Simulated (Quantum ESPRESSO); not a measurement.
# Calculated records

```xyz
3
Lattice="-2.558 0.000 2.558 0.000 2.558 2.558 -2.558 2.558 0.000" Properties=species:S:1:pos:R:3 pbc="T T T" subject="ZrO2 (Cubic zirconia): modes at Γ and the response to a field" method="DFT PBE, scalar-relativistic, plane waves, GBRV ultrasoft pseudopotentials" program="Quantum ESPRESSO 7.5" settings_of_one_run="cutoff 55 Ry, 8×8×8 k-mesh, fixed occupations, response threshold 1.00e-18, field response on, q point (0, 0, 0)" notes="The database entry behind the starting cell differs from later determinations by our own check (about 0.5 % short). These are harmonic frequencies at zero temperature: anharmonic shifts and linewidths and thermal expansion are left out." space_group_after_relaxation="Fm-3m" volume_per_atom="11.2 Å³" gap_on_the_k_mesh="3.32 eV" highest_optical_zone_centre_mode_no_lo_to_term="550.0 cm⁻¹" lowest_optical_zone_centre_mode="218.2 cm⁻¹" highest_mode_moved_by_the_lo_to_term="633.3 cm⁻¹" mean_high_frequency_dielectric_constant="5.81" largest_born_charge_in_size_third_of_the_trace="5.75 e" mean_static_dielectric_constant="48.9" imaginary_optical_modes_at_the_zone_centre_no_q_mesh_in_this_session="none"
Zr    0.000    0.000    0.000
O    -3.838    3.838    3.838
O    -1.279    1.279    1.279
```

Measured cost of this study's runs, whether or not they are used above (PBE, ZrO2, 3 atoms), on shared hosts:

| program | run | k-mesh | cutoff | hardware | runs | wall time |
| --- | --- | --- | --- | --- | --- | --- |
| Quantum ESPRESSO's pw.x | SCF | 6×6×6 | 55 Ry | 4 MPI ranks of Arm Neoverse V2 | 1 | 2.9 s |
| Quantum ESPRESSO's pw.x | cell relaxation | 8×8×8 | 66 Ry | 4 MPI ranks of Arm Neoverse V2 | 1 | 30 s |
| Quantum ESPRESSO's pw.x | SCF | 8×8×8 | 55 Ry | 4 MPI ranks of Arm Neoverse V2 | 7 | 5.3 to 39 s each |
| Quantum ESPRESSO's ph.x | phonons by linear response | 8×8×8 | 55 Ry | 4 MPI ranks of Arm Neoverse V2 | 5 | 80 s to 2.3 min each |
| Quantum ESPRESSO's dynmat.x | zone-centre modes, IR and Raman | 8×8×8 | 55 Ry | 1 thread of Arm Neoverse V2 | 2 | 0.47 s each |

Each time is that of one step. Some steps read the files of earlier runs, which need not all be listed here.

[Host names and launcher messages were left out of these logs when they were recorded.]

[Logs are printed without paths, hosts, clocks, repeated set-up lines and the standing remarks that a program may print on its own settings, such as how far it seeks lower states.]

[Hosts, paths, dates, database ids (printed as entryN), source tags and the programs' standing remarks are cut or masked in the printed files.]
